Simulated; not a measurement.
# Li2O (Fm-3m): V_Li, q = 0, part 2 of 2

Wanted: the geometry of V_Li at charge 0 in Li2O (Fm-3m), and the states that it brings. We take a cell of 81 host atoms with 1 Li taken out.

Plane-wave PAW DFT, PBEsol and r2SCAN; relaxation and single points of a defect supercell.

So far: The structure; Geometry, PBEsol.

## Step 3: Single point on the relaxed structure

Level of this step: plane-wave PAW DFT, PBEsol; single point of a neutral defect supercell on the structure relaxed with PBEsol; PAW set soft_1.

Defect states can disperse in a cell of this size, so the energy is taken again at a 2×2×2 shifted mesh, on the relaxed structure. This run also reports how far each state near the gap is spread, and the spin density at the nuclei.

The sampling is now a 2×2×2 shifted mesh.

File q0_M1.point/input.yaml:

```yaml
crystal:
  checkpoint: "../q0_M1.relax.run"
  host: checkpoint
basis:
  ecutwfc: 420
  xc_grid: 2
hamiltonian:
  xc: pbesol
  pseudopotentials: { kind: paw, paw: { folder: soft_1 }, xc_functional: pbe }
kpoints:
  mp_grid: { grid: [2, 2, 2], shift: [0.5, 0.5, 0.5] }
magnetization:
  spin_polarized: true
  initial_magnetization: 1
  spin_locking: { lock_magnetization: hard }
scf:
  occupations: { method: fermi_dirac, width: 0.01 }
  max_iter: 100
output:
  forces: true
  eigenvalues: true
  charged_corrections:
    epsilon: 2.94
    static_epsilon: 7.44
    defect_position: [0.25, 0.583333, 0.583333]
  eigenstates: { localisation: true }
  populations: true
  efg: {}
checkpoint:
  read: "../q0_M1.relax.run"
  write: "../q0_M1.point.run"
  compress: false
  write_wavefunctions: false
  write_every: 100000
```

The run is started by

```sh
dft run input.yaml --threads 4 --pin off --max-ram 7536MiB --backend cpu --events-out ev --progress --plain --runs-dir out
```

Numbers of over 12 decimals in the logs are rounded to 6 here.

The program printed:

```text
[...]
crystal.checkpoint: the structure is that of <dir>, a `relax` run, at its step 6: its result, under pbesol at a charge of 0 e; 80 atoms read, 0 with a starting moment; crystal.structure_sha256 for this input is
[...]
Crystal: 80 atoms, lattice volume = 647.690 Å³
Basis set: ecut = 420 eV, 12627 PW (Γ), exchange–correlation on 144×144×144 points (8 copies of the dense FFT grid, shifted against one another)
Bands: 241, of which v1, the nominal top of the filled ones, is band 161 counted from 1 (160 counted from 0)
Symmetry: 1 space group operations
[...]
k-points: 4 of 8 (time reversal used)
[...]
Stability of the state it starts from, as read at its close in the collinear treatment: not read negative (Ritz values of 1 − χ₀K, real part plus size of imaginary part, from 1.0 to 1.1, by its mixing steps under no symmetry); [...]
Starting moments: Σ|m| = 1 μB on 80 of 80 sites; this step starts from the density that it was given
[...]
iter 1 solved again at ethr=7.84e-6 eV; its pass at ethr=3.10e-3 eV (dr2=2.52e-2 eV) is discarded
SCF iter   1: F=—  HF=-25980.277000 eV  |F-HF|=—  |Δ(HF+E_count)|=         —  Δρ=2.89e-3 (↑4.14e-4 ↓2.89e-3)  dr2=2.53e-2  dr2_m=1.23e-2  M=1.000 μB ∫|m|=1.128 μB  β_m=0.30  ethr=7.84e-6  ⟨swp⟩=24.1  Hψ=25633  notcnv=0  defer=107
[...]
spin=Collinear: Kerker preconditioning applied to the charge; magnetization (m = ρ↑ − ρ↓) channel mixes plain (no charge-response kernel on spin).
SCF iter   2: F=—  HF=-25980.276364 eV  |F-HF|=—  |Δ(HF+E_count)|=   6.36e-4  Δρ=2.02e-3 (↑2.66e-4 ↓2.02e-3)  dr2=1.10e-2  dr2_m=6.33e-3  M=1.000 μB ∫|m|=1.128 μB  β_m=0.61  ethr=7.84e-6  ⟨swp⟩=1.4  Hψ=2217  notcnv=0  defer=147
[...]
SCF iter  15: F=-25980.277009 eV  HF=-25980.277009 eV  |F-HF|=1.54e-9  |Δ(HF+E_count)|=   1.16e-9  Δρ=2.27e-7 (↑1.26e-7 ↓2.27e-7)  dr2=2.03e-9  dr2_m=4.26e-11  M=1.000 μB ∫|m|=1.126 μB  ethr=3.48e-12  ⟨swp⟩=2.0  Hψ=2822  notcnv=0
SCF 1 converged in 15 iterations: F = -25980.277009 eV  dr2 = 2.03e-9
[...]
SCF converged after 15 iterations
[...]
Magnetization: 1.0000 μB (161.0000 up, 160.0000 down)
Absolute magnetization: 1.1251 μB (∫|ρ↑−ρ↓|, with the PAW one-centre terms)
[...]
Per-site moments (μB) at R_I (Å): [(-2.5679962541655355e-5, 0.808359), (-0.000180139, 0.816780), (0.022502, 0.807150), [... 77 left out ...]
Free energy (F): -25980.277009 eV
[...]
Internal energy: -25980.271157 eV  (E = F + TS)
E sigma→0 (E₀):  -25980.274083 eV
Entropy (-TS):   -0.005852 eV (-0.073 meV/atom)
Fermi energy:    2.754293 (↑ 5.424345, ↓ 2.752723) eV
[...]
--- Forces (eV/Å), atoms counted from 1 ---
  atom   1  Li    -0.00147429     0.03781298    -0.00271265
  atom   2  Li     0.00911191    -0.02498627     0.00276356
  [... 13 atoms left out ...]
  atom  16  Li     0.00953609    -0.02520324     0.00204474
  [... 5 atoms left out ...]
  atom  22  Li     0.00854948    -0.05927613     0.00293488
  [... 2 atoms left out ...]
  atom  25  Li     0.00682594    -0.02859631     0.00116798
  atom  26  O     -0.00776980     0.02866283     0.00626135
  [... 13 atoms left out ...]
  atom  40  Li     0.01344858    -0.02493762     0.00401059
  [... 2 atoms left out ...]
  atom  43  Li     0.00258860    -0.02634674    -0.00260323
  atom  44  O      0.01076030     0.00234696     0.01346630
  [... 4 atoms left out ...]
  atom  49  Li     0.00525461    -0.02886860     0.00203064
  atom  50  O      0.00364111     0.02794082    -0.00625805
  [... 2 atoms left out ...]
  atom  53  O     -0.01129789     0.00216319    -0.01006699
  [... 27 atoms left out ...]
  max |Σ_I F_I| component: 2.44e-6 eV/Å
--- PAW observables at the nuclei: V_zz in 10²¹ V/m², potentials from the cell's mean, atoms counted from 1 ---
  [... 30 lines on atoms farther from the defect left out ...]
  atom  16  Li V_zz =    +0.185292   η = 0.7706   by run symmetry: allowed
            electrostatic potential = -166.763006 V   contact ρ = 93.202264 e/Å³   contact ρ_s (e/Å³): all electrons -0.007260, valence -0.006998
  [... 10 lines on atoms farther from the defect left out ...]
  atom  22  Li V_zz =    +0.212809   η = 0.8668   by run symmetry: allowed
[...]
atom  25  Li V_zz =    +0.209917   η = 0.8521   by run symmetry: allowed
[...]
atom  26  O  V_zz =    -0.735932   η = 0.6694   by run symmetry: allowed
[...]
atom  40  Li V_zz =    +0.180518   η = 0.7528   by run symmetry: allowed
[...]
atom  43  Li V_zz =    +0.198007   η = 0.8132   by run symmetry: allowed
[...]
atom  44  O  V_zz =    -0.837858   η = 0.7110   by run symmetry: allowed
[...]
atom  49  Li V_zz =    +0.208338   η = 0.8465   by run symmetry: allowed
[...]
atom  50  O  V_zz =    -0.745824   η = 0.7508   by run symmetry: allowed
[...]
atom  53  O  V_zz =    -1.280909   η = 0.2459   by run symmetry: allowed
[...]
--- Band table (eV; the first three rows and the last of 8) ---
[...]
[... further k-points left out ...]
--- Löwdin populations: 80 sites ---
  site symbol       q [e]    m [muB]
     0     Li      2.2826    -0.0012
     1     Li      2.2822    -0.0011
  [... 13 atoms left out ...]
    15     Li      2.2778    -0.0019
  [... 5 atoms left out ...]
    21     Li      2.2772    -0.0017
  [... 2 atoms left out ...]
    24     Li      2.2778    -0.0015
    25      O      7.2536     0.0671
  [... 13 atoms left out ...]
    39     Li      2.2779    -0.0019
  [... 2 atoms left out ...]
    42     Li      2.2779    -0.0017
    43      O      7.2460     0.0787
  [... 4 atoms left out ...]
    48     Li      2.2778    -0.0016
    49      O      7.2525     0.0687
  [... 2 atoms left out ...]
    52      O      7.2584     0.0583
  [... 27 atoms left out ...]
  spilling = 0.013059 (of n_electrons = 321.000000)
```

Run time: 1.7 min. Hardware: 4 threads of Intel Xeon 6975P-C (Granite Rapids), shared host; peak memory 3.4 GiB; 6 min of CPU time.

Under PBEsol at a 2×2×2 shifted mesh the largest force component on this structure is 0.06 eV/Å.

States next to the filling edge at the first k-point, on the run's own zero (eigenstates.tsv). The participation number counts the atoms that a state is spread over, of 80; bands count from 0.

```
spin  band  energy (eV)  occupation  participation  largest share on  share
down   153        2.539        1.00           21.7               O53   0.12
down   154        2.543        1.00           24.1               O26   0.09
down   155        2.550        1.00           22.6               O44   0.11
down   156        2.620        1.00           21.2               O53   0.15
down   157        2.627        1.00           26.3               O26   0.09
down   158        2.646        1.00           25.6               O44   0.11
down   159        2.815        0.00           32.2               O26   0.06
down   160        2.833        0.00           30.6               O44   0.07
down   161        8.377        0.00           77.1              Li25   0.02
down   162        8.456        0.00           73.5              Li54   0.02
down   163        8.520        0.00           74.3              Li25   0.02
  up   155        2.505        1.00           20.1               O53   0.14
  up   156        2.558        1.00           29.0               O26   0.08
  up   157        2.566        1.00           29.5               O44   0.09
  up   158        2.584        1.00           25.6               O53   0.12
  up   159        2.748        1.00           33.5               O26   0.04
  up   160        2.756        1.00           33.2               O44   0.05
  up   161        8.374        0.00           77.0              Li25   0.02
  up   162        8.457        0.00           73.5              Li54   0.02
  up   163        8.521        0.00           74.3              Li63   0.02
  up   164        8.523        0.00           74.2              Li43   0.02
  up   165        8.969        0.00           71.4              Li22   0.03
```

Löwdin populations of the atoms near the centre, and their excess over far atoms of the same element, which can also hold differences between inequivalent host sites (the log counts sites from 0):

```
atom  distance from the centre (Å)  electrons  excess
Li22                          2.05      2.277  -0.005
Li25                          2.06      2.278  -0.004
Li49                          2.06      2.278  -0.004
Li43                          2.07      2.278  -0.004
Li16                          2.08      2.278  -0.004
Li40                          2.09      2.278  -0.004
 O53                          2.10      7.258   0.001
 O44                          2.10      7.246  -0.011
```

The largest moments in the atoms' spheres: O44 0.06, O50 0.05, O26 0.05, O53 0.05, O29 0.04, O62 0.04 μB.

Isotropic hyperfine couplings from the contact spin densities (Fermi contact term with core polarisation, no dipolar part), the largest:

```
atom  isotope  distance from the centre (Å)  contact spin density (e/Å³)  A (MHz)
 O44      17O                          2.10                       0.0227     -2.0
Li34      7Li                          4.01                     -0.00789     -2.0
Li40      7Li                          2.09                     -0.00737     -1.9
Li16      7Li                          2.08                     -0.00726     -1.9
Li46      7Li                          4.00                     -0.00702     -1.8
Li79      7Li                          4.00                     -0.00688     -1.8
 O50      17O                          2.11                       0.0193     -1.7
 O26      17O                          2.11                       0.0188     -1.7
Li22      7Li                          2.05                     -0.00651     -1.7
 Li7      7Li                          3.24                     -0.00643     -1.7
```

## Step 4: Levels and charges at this geometry, r2SCAN

r2SCAN on the same structure is run to see how far the result rests on the functional, though not on the errors that semilocal functionals share; the sampling changes too, to one point at (¼, ¼, ¼), so differences hold both changes. This run also reports how far each state near the gap is spread, and the spin density at the nuclei.

The sampling is now one point at (¼, ¼, ¼).

File q0_M1.r2scan/input.yaml:

```yaml
crystal:
  checkpoint: "../q0_M1.relax.run"
  host: checkpoint
basis:
  ecutwfc: 500
  xc_grid: 2
hamiltonian:
  xc: r2scan
  pseudopotentials: { kind: paw, paw: { folder: soft_1 } }
kpoints:
  mp_grid: { grid: [1, 1, 1], shift: [0.25, 0.25, 0.25] }
magnetization:
  spin_polarized: true
  initial_magnetization: 1
  spin_locking: { lock_magnetization: hard }
scf:
  occupations: { method: fermi_dirac, width: 0.01 }
  max_iter: 100
output:
  forces: true
  eigenvalues: true
  charged_corrections:
    epsilon: 2.94
    static_epsilon: 7.44
    defect_position: [0.25, 0.583333, 0.583333]
  eigenstates: { localisation: true }
  populations: true
  efg: {}
  band_densities: [{ bands: [v1, v1] }, { bands: [c1, c1] }]
  write_density: true
  write_potential: true
  volumetric_format: npy
  elf: true
checkpoint:
  write: "../q0_M1.r2scan.run"
  compress: false
  write_wavefunctions: false
  write_every: 100000
```

The program printed:

```text
[...]
Warning: This run holds its total moment fixed (magnetization.spin_locking.lock_magnetization: hard) and mixes its density by anderson or broyden (scf.mixing.algorithm, typed or taken by auto). [...]
[...]
Crystal: 80 atoms, lattice volume = 647.690 Å³
Basis set: ecut = 500 eV, 16457 PW (Γ), exchange–correlation on 144×144×144 points (8 copies of the dense FFT grid, shifted against one another)
Bands: 241, of which v1, the nominal top of the filled ones, is band 161 counted from 1 (160 counted from 0)
Symmetry: 1 space group operations
[...]
k-points: 1
[...]
Starting moments: Σ|m| = 1 μB on 80 of 80 sites
[...]
--- Band table (eV) ---
[...]
--- Löwdin populations: 80 sites ---
  site symbol       q [e]    m [muB]
     0     Li      2.2649    -0.0014
     1     Li      2.2649    -0.0014
[...]
15     Li      2.2603    -0.0026
[...]
21     Li      2.2599    -0.0017
[...]
24     Li      2.2624    -0.0018
    25      O      7.2983     0.0668
[...]
39     Li      2.2604    -0.0027
  [... 2 atoms left out ...]
    42     Li      2.2623    -0.0021
    43      O      7.2839     0.0918
  [... 4 atoms left out ...]
    48     Li      2.2624    -0.0019
    49      O      7.2962     0.0705
  [... 2 atoms left out ...]
    52      O      7.3031     0.0583
  [... 27 atoms left out ...]
  spilling = 0.012065 (of n_electrons = 321.000000)
--- Band densities, each state counted as filled ---
  window                                       electrons  max residual (eV)  cut levels
  bands: [v1, v1]                    1.000000 + 1.000000             7.4e-8           0
  bands: [c1, c1]                    1.000000 + 1.000000             1.2e-4           0
[key lines of the parts left out:]
SCF converged after 16 iterations
Magnetization: 1.0000 μB (161.0000 up, 160.0000 down)
Free energy (F): -26310.095062 eV
Fermi energy:    2.564349 (↑ 5.703197, ↓ 2.564269) eV
```

Wall time 55 s (4 threads); peak memory 2.5 GiB.

Under r2SCAN at one point at (¼, ¼, ¼) the largest force component on this structure is 0.04 eV/Å.

Under r2SCAN at one point at (¼, ¼, ¼), the highest filled state is spin down, spread over 31 of 80 atoms, and the lowest empty one, 0.06 eV above it, is spin down, spread over 30 of 80 atoms.

The largest moments in the atoms' spheres: O44 0.08, O50 0.06, O26 0.05, O53 0.05, O29 0.04, O62 0.04 μB.

Contact couplings A = (2/3) μ0 ge μB gN μN ρs / (2S h), for each element's most abundant magnetic isotope:

```
atom  isotope  distance from the centre (Å)  contact spin density (e/Å³)  A (MHz)
 O44      17O                          2.10                       0.0815     -7.3
 O50      17O                          2.11                       0.0598     -5.4
 O26      17O                          2.11                       0.0561     -5.0
 O29      17O                          4.99                       0.0478     -4.3
 O53      17O                          2.10                       0.0474     -4.3
```

Spin density in the ac plane at fractional y = 0.583, through the centre, with atoms of Li within 0.45 Å of it.

Values in units of 1e-2 e/Å³, 13 rows by 16 columns, each cell a mean:
```
0.1 0.1 0.0 0.0 0.0 0.0 0.1 0.0 0.0 0.0 0.0 0.1 0.1 0.0 0.0 0.0
0.0 0.0 0.0 0.0 0.0 0.0 0.0 0.0 0.0 0.0 0.0 0.0 0.0 0.0 0.0 0.0
0.2 0.0 0.0 0.0 0.1 0.3 0.1 0.0 0.0 0.0 0.1 0.1 0.0 0.0 0.0 0.3
2.1 0.5 0.0 0.0 0.1 1.3 1.4 0.2 0.0 0.0 0.5 1.0 0.2 0.0 0.0 0.7
0.7 0.5 0.0 0.0 0.0 0.2 0.7 0.2 0.0 0.0 0.0 0.5 0.3 0.0 0.0 0.0
0.0 0.0 0.0 0.0 0.0 0.0 0.0 0.0 0.0 0.0 0.0 0.0 0.0 0.0 0.0 0.0
0.0 0.0 0.0 0.0 0.0 0.0 0.0 0.0 0.0 0.0 0.0 0.0 0.0 0.0 0.0 0.0
0.8 0.2 0.0 0.0 0.2 1.0 0.6 0.0 0.0 0.0 0.5 0.7 0.1 0.0 0.0 0.3
0.8 0.5 0.0 0.0 0.0 1.1 1.7 0.3 0.0 0.0 0.2 1.1 0.4 0.0 0.0 0.1
0.0 0.0 0.0 0.0 0.0 0.0 0.1 0.1 0.0 0.0 0.0 0.0 0.0 0.0 0.0 0.0
0.0 0.0 0.0 0.0 0.0 0.0 0.0 0.0 0.0 0.0 0.0 0.0 0.0 0.0 0.0 0.0
0.4 0.1 0.0 0.0 0.1 0.4 0.2 0.0 0.0 0.0 0.3 0.3 0.0 0.0 0.0 0.2
1.3 0.6 0.0 0.0 0.0 0.8 0.8 0.1 0.0 0.0 0.4 1.2 0.3 0.0 0.0 0.2
```
Columns run along a (9.7 Å), rows up along c (9.7 Å). Atoms in or near the plane, at fractional coordinates: Li at (0.25, 0.25), Li at (0.25, 0.92), Li at (0.58, 0.25), Li at (0.58, 0.58), Li at (0.58, 0.92), Li at (0.92, 0.25), Li at (0.91, 0.58), Li at (0.91, 0.92).

From the caveats of place-levels on the PBEsol run of this state at a 2×2×2 shifted mesh, each cut to its opening words:

- charge 0 (1 μB): its displacements don't fall off away from the defect: farther atoms stand 0.017 Å off the host's places
- charge 0 (1 μB): its moments are held at its close (magnetization.spin_locking), by a field of 0.002 eV a Bohr magneton, and its energy and levels are of the state that this [...]

## Step 5: Results

```yaml
charge: 0
total_moment: 1.00 μB, locked in the input
energy_gained_in_the_first_finished_relaxation_of_this_state_as_set_up: 1.54 eV, from the randomly displaced start
largest_displacement_from_the_ideal_sites_pbesol: 0.24 Å
atoms_nearest_to_the_centre_pbesol: Li 2.05, Li 2.06, Li 2.06, Li 2.07, Li 2.08, Li 2.09, O 2.10, O 2.10, O 2.11, O 2.11 Å
states_at_the_filling_edge_pbesol_2x2x2_shifted_mesh: filled in part
largest_moment_in_an_atom_s_sphere_pbesol_2x2x2_shifted_mesh: 0.06 μB on O44
highest_filled_state_at_the_first_k_point_r2scan_one_point_at: spin down, spread over 31 of 80 atoms
lowest_empty_state_at_the_first_k_point_r2scan_one_point_at: 0.06 eV above it, spin down, spread over 30 of 80 atoms
largest_moment_in_an_atom_s_sphere_r2scan_one_point_at: 0.08 μB on O44
```

In words: At charge 0 the cell relaxes by 1.54 eV from its start (a figure that depends in part on that start) in its first finished relaxation; after the last one (PBEsol) atoms stand up to 0.24 Å from the ideal sites; at the first k-point (r2SCAN, one point at (¼, ¼, ¼)) the highest filled state is spread over 31 of 80 atoms and the lowest empty one lies 0.06 eV above it. place-levels (PBEsol) holds charge 0 at 1 μB, and puts (+1/0) at 0.00 eV (with band filling) and (0/−1) at 0.26 eV above the valence top, with a gap of 4.88 eV. The energy fell by 1.541 eV from the randomly displaced start; against the sites as typed, Li22 ends farthest off, by 0.24 Å, once the mean shift is taken out. Under PBEsol at a 2×2×2 shifted mesh, some levels at the filling edge are filled in part, under a smearing of 0.01 eV. Under PBEsol the spin or a carrier reads as spread out; as far as it is, those hyperfine couplings shrink as the cell grows and aren't those of a centre alone. Under r2SCAN the spin or a carrier reads as spread out; as far as it is, those hyperfine couplings shrink as the cell grows and aren't those of a centre alone. Limits (PBEsol results): PBEsol makes the gap too small and tends to spread out bound carriers.

[Logs are printed without paths, hosts, clocks, repeated set-up lines and the standing remarks that a program may print on its own settings, such as how far it seeks lower states.]

[Hosts, paths, dates, database ids (printed as entryN), source tags and the programs' standing remarks are cut or masked in the printed files.]

[A defect's name tells the site on which it was built; relaxed atoms can leave that site.]

[For some hosts the program warned that the k-mesh of the response run may be too coarse for force constants and the static dielectric constant; such warnings are not shown here.]
